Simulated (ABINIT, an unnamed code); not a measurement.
# CdCl2 (P-4m2): one start, several treatments of the self-energy

How much does the gap of CdCl2 (P-4m2) depend on the approximation to the self-energy?

Main program and level: ABINIT 10.8.3; LDA and many-body steps on it, plane waves.

## 1. The structure

Symmetry: P-4m2, No. 115, tetragonal system. Conventional cell: a = 4.077 Å, b = 4.077 Å, c = 5.347 Å, α = 90.00°, β = 90.00°, γ = 90.00°. Cd has 4 Cl at 2.49 Å nearest. Nearest to Cl lie 2 Cd at 2.49 Å. Farther neighbours and most contacts between anions are not listed.

Structure file:

```cif
data_structure
_symmetry_space_group_name_H-M 'P-4m2'
_symmetry_Int_Tables_number 115
_cell_length_a 4.0771
_cell_length_b 4.0771
_cell_length_c 5.3466
_cell_angle_alpha 90.000
_cell_angle_beta 90.000
_cell_angle_gamma 90.000
_cell_volume 88.87
loop_
_atom_site_label
_atom_site_type_symbol
_atom_site_symmetry_multiplicity
_atom_site_Wyckoff_symbol
_atom_site_fract_x
_atom_site_fract_y
_atom_site_fract_z
_atom_site_occupancy
Cd1 Cd 1 c 0.50000 0.50000 0.50000 1
Cl1 Cl 2 g 0.00000 0.50000 0.23115 1
```

The cell and positions are those that the Materials Project relaxed with its own functionals (PBE, PBE+U or r2SCAN), kept fixed.

## 2. Empty states on the mesh, 2×2×2 mesh, 177 bands

This step: ABINIT 10.8.3; DFT, LDA, plane waves, norm-conserving pseudopotentials.

The sums over transitions need many empty states on a uniform mesh; this step solves for them.

run.abi reads:

```
acell 3*1.0 Angstrom
rprim 
  4.077075690000 0.000000000000 0.000000000000
  0.000000000000 4.077075690000 0.000000000000
  0.000000000000 0.000000000000 5.346555530000
ntypat 2
znucl 48 17
natom 3
typat 1 2 2
xred 
  0.500000000000 0.500000000000 0.500000000000
  0.000000000000 0.500000000000 0.231148640000
  0.500000000000 0.000000000000 0.768851360000
pp_dirpath "pseudos"
pseudos "Cd.upf, Cl.upf"
ecut 47
ngkpt 2 2 2
nshiftk 1
shiftk 0 0 0
kptopt 1
chksymbreak 0
iscf -2
irdden 1
istwfk *1
nband 177
nbdbuf 16
tolwfr 1e-09
nstep 60
prtvol 0
indata_prefix "in"
outdata_prefix "out"
tmpdata_prefix "tmp"
```

Run with:

```bash
$ OMP_NUM_THREADS=1 mpirun -n 4 abinit run.abi > log
```

Numbers of over 12 decimals in the logs are rounded to 6 here.

Log:

```text
.Version 10.8.3 of ABINIT. v10.8.2 released Aug 2026.

 Symmetries : space group P-4 m 2 (#115); Bravais tP (primitive tetrag.)
[... echo of the input left out ...]
== DATASET  1 ==================================================================
-   mpi_nproc: 4, omp_nthreads: 1 (-1 if OMP is not activated)

--- !DatasetInfo
iteration_state: {dtset: 1, }
dimensions: {natom: 3, nkpt: 6, mband: 177, nsppol: 1, nspinor: 1, nspden: 1, mpw: 9248, }
cutoff_energies: {ecut:  47.0, pawecutdg:  -1.0, }
[...]
2.83637    2.84021    2.84021    2.86190    2.91063    2.93832    2.93832    2.95758
   2.95758    3.00363    3.01250    3.02454    3.03115    3.03128    3.03221    3.08254
   3.11310
 prteigrs : prtvol=0 or 1, do not print more k-points.

== END DATASET(S) ==============================================================
================================================================================

 -outvars: echo values of variables after computation  --------
            nband         177
             nkpt           6
          spgroup         115
 [... the other variables as echoed above ...]

 Calculation completed.
```

Elapsed: 3.1 min, on 4 MPI ranks of Intel Xeon Platinum 8488C (Sapphire Rapids), shared host; peak memory 0.53 GiB.

Numbers from this step:

```yaml
gap: 2.710 eV
k_of_the_valence_top: 0, 0, 0
k_of_the_conduction_bottom: 0, 0, 0
least_direct_gap: 2.710 eV
k_points_computed: 6
lowest_point_of_the_top_converged_band_above_the_valence_top: 74.8027 eV
```

On this mesh the gap is 2.710 eV.

The density comes from a self-consistent run that is not shown.

## 3. Screening, 2×2×2 mesh, 75 bands, screening to 114.3 eV

The RPA dielectric matrix is built and inverted for each q.

This step: RPA screening on LDA, plane waves, norm-conserving pseudopotentials.

Changes to run.abi since step 2:

```diff
@@ -21,10 +21,11 @@
 chksymbreak 0
-iscf -2
-irdden 1
 istwfk *1
-nband 177
-nbdbuf 16
-tolwfr 1e-09
-nstep 60
-prtvol 0
+occopt 1
+irdwfk 1
+optdriver 3
+nband 75
+ecuteps 4.2
+inclvkb 2
+awtr 1
+symchi 1
 indata_prefix "in"
```

Log:

```text
.Version 10.8.3 of ABINIT. v10.8.2 released Aug 2026.

 Symmetries : space group P-4 m 2 (#115); Bravais tP (primitive tetrag.)
[... echo of the input left out ...]
== DATASET  1 ==================================================================
-   mpi_nproc: 4, omp_nthreads: 1 (-1 if OMP is not activated)

--- !DatasetInfo
iteration_state: {dtset: 1, }
dimensions: {natom: 3, nkpt: 6, mband: 75, nsppol: 1, nspinor: 1, nspden: 1, mpw: 9248, }
cutoff_energies: {ecut:  47.0, pawecutdg:  -1.0, }
electrons: {nelect:   3.40000000E+01, charge:   0.00000000E+00, occopt:   1.00000000E+00, tsmear:   1.00000000E-02, }

 SCREENING: Calculation of the susceptibility and dielectric matrices

 Based on a program developped by R.W. Godby, V. Olevano, G. Onida, and L. Reining.
 Incorporated in ABINIT by V. Olevano, G.-M. Rignanese, and M. Torrent.
.Using double precision arithmetic ; gwpc =  8

[... cell and pseudopotentials left out ...]
--------------------------------------------------------------------------------

 ==== K-mesh for the wavefunctions ====
 Number of points in the irreducible wedge :     6
[... list of points left out ...]
 Together with  8 symmetry operations and time-reversal symmetry
 yields     8 points in the full Brillouin Zone.

 ==== Q-mesh for the screening function ====
 Number of points in the irreducible wedge :     6
[... list of points left out ...]
 Together with  8 symmetry operations and time-reversal symmetry
 yields     8 points in the full Brillouin Zone.

 setmesh: FFT mesh size selected  =    32x   32x   45
          total number of points  =        46080

 vcoul_init : cutoff-mode = AUXILIARY_FUNCTION
 q-points for optical limit:   1
     1)      0.000010    0.000020    0.000030

- screening: taking advantage of time-reversal symmetry
- Maximum band index for partially occupied states nbvw = 17
- Remaining bands to be divided among processors   nbcw = 58
- Number of bands treated by each node ~14

 Number of electrons calculated from density =   34.0000; Expected =   34.0000
 average of density, n =  0.056691
 r_s =    1.6149
 omega_plasma =   22.9674 [eV]

 calculating chi0 at frequencies [eV] :
  1    0.000000E+00    0.000000E+00
  2    0.000000E+00    2.296735E+01

--------------------------------------------------------------------------------
  q-point number  1        q = ( 0.000000, 0.000000, 0.000000) [r.l.u.]
--------------------------------------------------------------------------------
[... chi0 elements left out ...]
 For q-point:  0.000010 0.000020 0.000030
  dielectric constant =   3.9758
  dielectric constant without local fields =   4.6525

  Average fulfillment of the sum rule on Im[epsilon] for q-point    1 :     42.98  [%]
[... wings left out ...]
  q-point number  2        q = ( 0.500000, 0.000000, 0.000000) [r.l.u.]
--------------------------------------------------------------------------------
[... chi0 elements left out ...]
  Average fulfillment of the sum rule on Im[epsilon] for q-point    2 :     49.23  [%]

 [... 4 further q-points ...]
```

Wall time 19 s (4 MPI ranks); peak memory 1.1 GiB.

This step gave:

```
ε∞ with local fields, on this mesh, along the program's q direction : 3.976
the same without local fields                                       : 4.652
plasma frequency                                                    : 22.97 eV
plane waves in the screening matrix                                 : 245
```

Local fields lower ε∞ by 15 %. On a Γ-centred mesh this coarse the value itself is usually too large, while a short band sum pulls it down.

## 4. G0W0, Godby-Needs plasmon pole

The self-energy is evaluated for the states that the input lists, and the levels follow from it, in one-shot runs by the linearised quasiparticle equation.

This step: G0W0 on LDA, plane waves, norm-conserving pseudopotentials.

Changes to run.abi since step 3:

```diff
@@ -24,8 +24,15 @@
 irdwfk 1
-optdriver 3
+optdriver 4
 nband 75
+gwcalctyp 0
+ecutsigx 47
+symsigma 1
+nkptgw 1
+kptgw 
+  0.0000000000 0.0000000000 0.0000000000
+bdgw 
+  16 19
 ecuteps 4.2
-inclvkb 2
-awtr 1
-symchi 1
+irdscr 1
+ppmodel 1
 indata_prefix "in"
```

Log:

```text
.Version 10.8.3 of ABINIT. v10.8.2 released Aug 2026.

 Symmetries : space group P-4 m 2 (#115); Bravais tP (primitive tetrag.)
[... echo of the input left out ...]
== DATASET  1 ==================================================================
-   mpi_nproc: 4, omp_nthreads: 1 (-1 if OMP is not activated)

--- !DatasetInfo
iteration_state: {dtset: 1, }
dimensions: {natom: 3, nkpt: 6, mband: 75, nsppol: 1, nspinor: 1, nspden: 1, mpw: 9248, }
cutoff_energies: {ecut:  47.0, pawecutdg:  -1.0, }
electrons: {nelect:   3.40000000E+01, charge:   0.00000000E+00, occopt:   1.00000000E+00, tsmear:   1.00000000E-02, }

 SIGMA: Calculation of the GW corrections

 Based on a program developped by R.W. Godby, V. Olevano, G. Onida, and L. Reining.
 Incorporated in ABINIT by V. Olevano, G.-M. Rignanese, and M. Torrent.
.Using double precision arithmetic ; gwpc =  8

[... cell and pseudopotentials left out ...]
--------------------------------------------------------------------------------

 ==== K-mesh for the wavefunctions ====
 Number of points in the irreducible wedge :     6
[... list of points left out ...]
 Together with  8 symmetry operations and time-reversal symmetry
 yields     8 points in the full Brillouin Zone.

 ==== Q-mesh for screening function ====
 Number of points in the irreducible wedge :     6
[... list of points left out ...]
 Together with  8 symmetry operations and time-reversal symmetry
 yields     8 points in the full Brillouin Zone.

 vcoul_init : cutoff-mode = AUXILIARY_FUNCTION
 q-points for optical limit:   1
     1)      0.000010    0.000020    0.000030
 setmesh: FFT mesh size selected  =    48x   48x   64
          total number of points  =       147456

 Number of electrons calculated from density =   34.0000; Expected =   34.0000
 average of density, n =  0.056691
 r_s =    1.6149
 omega_plasma =   22.9674 [eV]

 === KS Band Gaps ===
  >>>> For spin  1
   Minimum direct gap =   2.7104 [eV], located at k-point      :   0.0000  0.0000  0.0000
   Fundamental gap    =   2.7104 [eV], Top of valence bands at :   0.0000  0.0000  0.0000
                                       Bottom of conduction at :   0.0000  0.0000  0.0000
 SIGMA fundamental parameters:
 PLASMON POLE MODEL  1
 number of plane-waves for SigmaX                 9227
 number of plane-waves for SigmaC and W            245
 number of plane-waves for wavefunctions          9227
 number of bands                                    75
 number of independent spin polarizations            1
 number of spinorial components                      1
 number of k-points in IBZ                           6
 number of q-points in IBZ                           6
 number of symmetry operations                       8
 number of k-points in BZ                            8
 number of q-points in BZ                            8
 number of frequencies for dSigma/dE                 9
 frequency step for dSigma/dE [eV]                0.25
 number of omega for Sigma on real axis              0
 max omega for Sigma on real axis  [eV]           0.00
 zcut for avoiding poles [eV]                     0.10

 EPSILON^-1 parameters (SCR file):
 dimension of the eps^-1 matrix on file            245
 dimension of the eps^-1 matrix used               245
 number of plane-waves for wavefunctions          9227
 number of bands                                    75
 number of q-points in IBZ                           6
 number of frequencies                               2
 number of real frequencies                          1
 number of imag frequencies                          1

 matrix elements of self-energy operator (all in [eV])

 Perturbative Calculation

--- !SelfEnergy_ee
iteration_state: {dtset: 1, }
kpoint     : [   0.000,    0.000,    0.000, ]
spin       : 1
KS_gap     :    2.710
QP_gap     :    5.161
Delta_QP_KS:    2.450
data: !SigmaeeData |
     Band     E0 <VxcDFT>   SigX SigC(E0)      Z dSigC/dE  Sig(E)    E-E0       E
       16   0.014 -15.402 -19.711   3.060   0.790  -0.266 -16.388  -0.987  -0.973
       17   0.014 -15.402 -19.711   3.060   0.790  -0.266 -16.388  -0.987  -0.973
       18   2.724 -11.106  -6.430  -2.913   0.830  -0.204  -9.642   1.464   4.188
       19   5.755  -9.237  -4.508  -3.152   0.840  -0.190  -7.912   1.324   7.079

== END DATASET(S) ==============================================================
================================================================================

 -outvars: echo values of variables after computation  --------
           etotal      0.0000000000E+00
            nband          75
             nkpt           6
          spgroup         115
 [... the other variables as echoed above ...]

 Calculation completed.
```

It took 4.2 s on 4 MPI ranks; peak memory 0.73 GiB.

Numbers from this step:

| Quantity | Value |
| --- | --- |
| G0W0 gap on the points computed | 5.161 eV |
| starting gap on the mesh | 2.710 eV |
| k of the valence top | 0, 0, 0 |
| k of the conduction bottom | 0, 0, 0 |
| Z at the valence top | 0.79 |
| Z at the conduction bottom | 0.83 |
| least direct G0W0 gap on the computed points | 5.161 eV |

The gap on the mesh goes from 2.71 eV to 5.16 eV, a correction of +2.45 eV.

## 5. G0W0, Engel-Farid plasmon pole

Changes to run.abi since step 4:

```diff
@@ -36,3 +36,3 @@
 irdscr 1
-ppmodel 1
+ppmodel 4
 indata_prefix "in"
```

Log:

```text
.Version 10.8.3 of ABINIT. v10.8.2 released Aug 2026.

 Symmetries : space group P-4 m 2 (#115); Bravais tP (primitive tetrag.)
[... echo of the input left out ...]
== DATASET  1 ==================================================================
-   mpi_nproc: 4, omp_nthreads: 1 (-1 if OMP is not activated)

--- !DatasetInfo
iteration_state: {dtset: 1, }
dimensions: {natom: 3, nkpt: 6, mband: 75, nsppol: 1, nspinor: 1, nspden: 1, mpw: 9248, }
cutoff_energies: {ecut:  47.0, pawecutdg:  -1.0, }
electrons: {nelect:   3.40000000E+01, charge:   0.00000000E+00, occopt:   1.00000000E+00, tsmear:   1.00000000E-02, }

 SIGMA: Calculation of the GW corrections

 Based on a program developped by R.W. Godby, V. Olevano, G. Onida, and L. Reining.
 Incorporated in ABINIT by V. Olevano, G.-M. Rignanese, and M. Torrent.
.Using double precision arithmetic ; gwpc =  8

[... cell and pseudopotentials left out ...]
--------------------------------------------------------------------------------

 ==== K-mesh for the wavefunctions ====
 Number of points in the irreducible wedge :     6
[... list of points left out ...]
 Together with  8 symmetry operations and time-reversal symmetry
 yields     8 points in the full Brillouin Zone.

 ==== Q-mesh for screening function ====
 Number of points in the irreducible wedge :     6
[... list of points left out ...]
 Together with  8 symmetry operations and time-reversal symmetry
 yields     8 points in the full Brillouin Zone.

 vcoul_init : cutoff-mode = AUXILIARY_FUNCTION
 q-points for optical limit:   1
     1)      0.000010    0.000020    0.000030
 setmesh: FFT mesh size selected  =    48x   48x   64
          total number of points  =       147456

 Number of electrons calculated from density =   34.0000; Expected =   34.0000
[...]
number of k-points in IBZ                           6
 number of q-points in IBZ                           6
 number of symmetry operations                       8
 number of k-points in BZ                            8
 number of q-points in BZ                            8
 number of frequencies for dSigma/dE                 9
 frequency step for dSigma/dE [eV]                0.25
 number of omega for Sigma on real axis              0
 max omega for Sigma on real axis  [eV]           0.00
 zcut for avoiding poles [eV]                     0.10

 EPSILON^-1 parameters (SCR file):
 dimension of the eps^-1 matrix on file            245
 dimension of the eps^-1 matrix used               245
 number of plane-waves for wavefunctions          9227
 number of bands                                    75
 number of q-points in IBZ                           6
 number of frequencies                               2
 number of real frequencies                          1
 number of imag frequencies                          1

 matrix elements of self-energy operator (all in [eV])

 Perturbative Calculation

--- !SelfEnergy_ee
iteration_state: {dtset: 1, }
kpoint     : [   0.000,    0.000,    0.000, ]
spin       : 1
KS_gap     :    2.710
QP_gap     :    5.168
Delta_QP_KS:    2.458
data: !SigmaeeData |
     Band     E0 <VxcDFT>   SigX SigC(E0)      Z dSigC/dE  Sig(E)    E-E0       E
       16   0.014 -15.402 -19.711   2.934   0.799  -0.252 -16.500  -1.099  -1.085
       17   0.014 -15.402 -19.711   2.934   0.799  -0.252 -16.500  -1.099  -1.085
       18   2.724 -11.106  -6.430  -3.056   0.839  -0.191  -9.746   1.359   4.084
       19   5.755  -9.237  -4.508  -3.219   0.849  -0.178  -7.955   1.281   7.036

== END DATASET(S) ==============================================================
================================================================================

 -outvars: echo values of variables after computation  --------
           etotal      0.0000000000E+00
            nband          75
             nkpt           6
          spgroup         115
 [... the other variables as echoed above ...]

 Calculation completed.
```

Wall time 3.8 s (4 MPI ranks); peak memory 0.7 GiB.

Numbers from this step:

```
G0W0 gap on the points computed              : 5.169 eV
starting gap on the mesh                     : 2.710 eV
k of the valence top                         : 0, 0, 0
k of the conduction bottom                   : 0, 0, 0
Z at the valence top                         : 0.799
Z at the conduction bottom                   : 0.839
least direct G0W0 gap on the computed points : 5.169 eV
```

Against G0W0 in ABINIT (2×2×2 mesh, 75 bands, screening to 114.3 eV, Godby-Needs plasmon pole), the gap moves by +0.008 eV.

## 6. G0W0, von der Linden-Horsch plasmon pole

Changes to run.abi since step 5:

```diff
@@ -36,3 +36,3 @@
 irdscr 1
-ppmodel 4
+ppmodel 3
 indata_prefix "in"
```

Log:

```text
.Version 10.8.3 of ABINIT. v10.8.2 released Aug 2026.

 Symmetries : space group P-4 m 2 (#115); Bravais tP (primitive tetrag.)
[... echo of the input left out ...]
== DATASET  1 ==================================================================
-   mpi_nproc: 4, omp_nthreads: 1 (-1 if OMP is not activated)

--- !DatasetInfo
iteration_state: {dtset: 1, }
dimensions: {natom: 3, nkpt: 6, mband: 75, nsppol: 1, nspinor: 1, nspden: 1, mpw: 9248, }
cutoff_energies: {ecut:  47.0, pawecutdg:  -1.0, }
[...]
17   0.014 -15.402 -19.711   2.842   0.856  -0.168 -16.658  -1.256  -1.242
       18   2.724 -11.106  -6.430  -3.184   0.887  -0.127  -9.783   1.323   4.047
       19   5.755  -9.237  -4.508  -3.386   0.898  -0.113  -8.031   1.206   6.961

== END DATASET(S) ==============================================================
================================================================================

 -outvars: echo values of variables after computation  --------
           etotal      0.0000000000E+00
            nband          75
             nkpt           6
          spgroup         115
 [... the other variables as echoed above ...]

 Calculation completed.
```

Elapsed: 3.9 s, on 4 MPI ranks; peak memory 0.69 GiB; 15 s of CPU time.

Numbers from this step:

```
G0W0 gap on the points computed              : 5.289 eV
starting gap on the mesh                     : 2.710 eV
k of the valence top                         : 0, 0, 0
k of the conduction bottom                   : 0, 0, 0
least direct G0W0 gap on the computed points : 5.289 eV
```

Against G0W0 in ABINIT (2×2×2 mesh, 75 bands, screening to 114.3 eV, Godby-Needs plasmon pole), the gap moves by +0.128 eV.

(Continued in part 2 of 2.)

[Paths, hosts, dates, memory and timing lines, banners, echoed tables and standing remarks are left out of the program output.]

[Logs are printed without paths, hosts, clocks, repeated set-up lines and the standing remarks that a program may print on its own settings, such as how far it seeks lower states.]

[Runs of the session that timed out or met a known fault of the program may be left out.]

[Hosts, paths, dates, database ids (printed as entryN), source tags and the programs' standing remarks are cut or masked in the printed files.]

[G0W0 gaps are taken among the corrected bands and points alone; a level outside them can change the order at an edge.]

[Where the unnamed code stands beside ABINIT at settings called matched, ABINIT's density can come from a denser mesh and the files from another edition; pairs whose starting gaps differed by over 0.03 eV were left out, so agreement reads better than it is.]
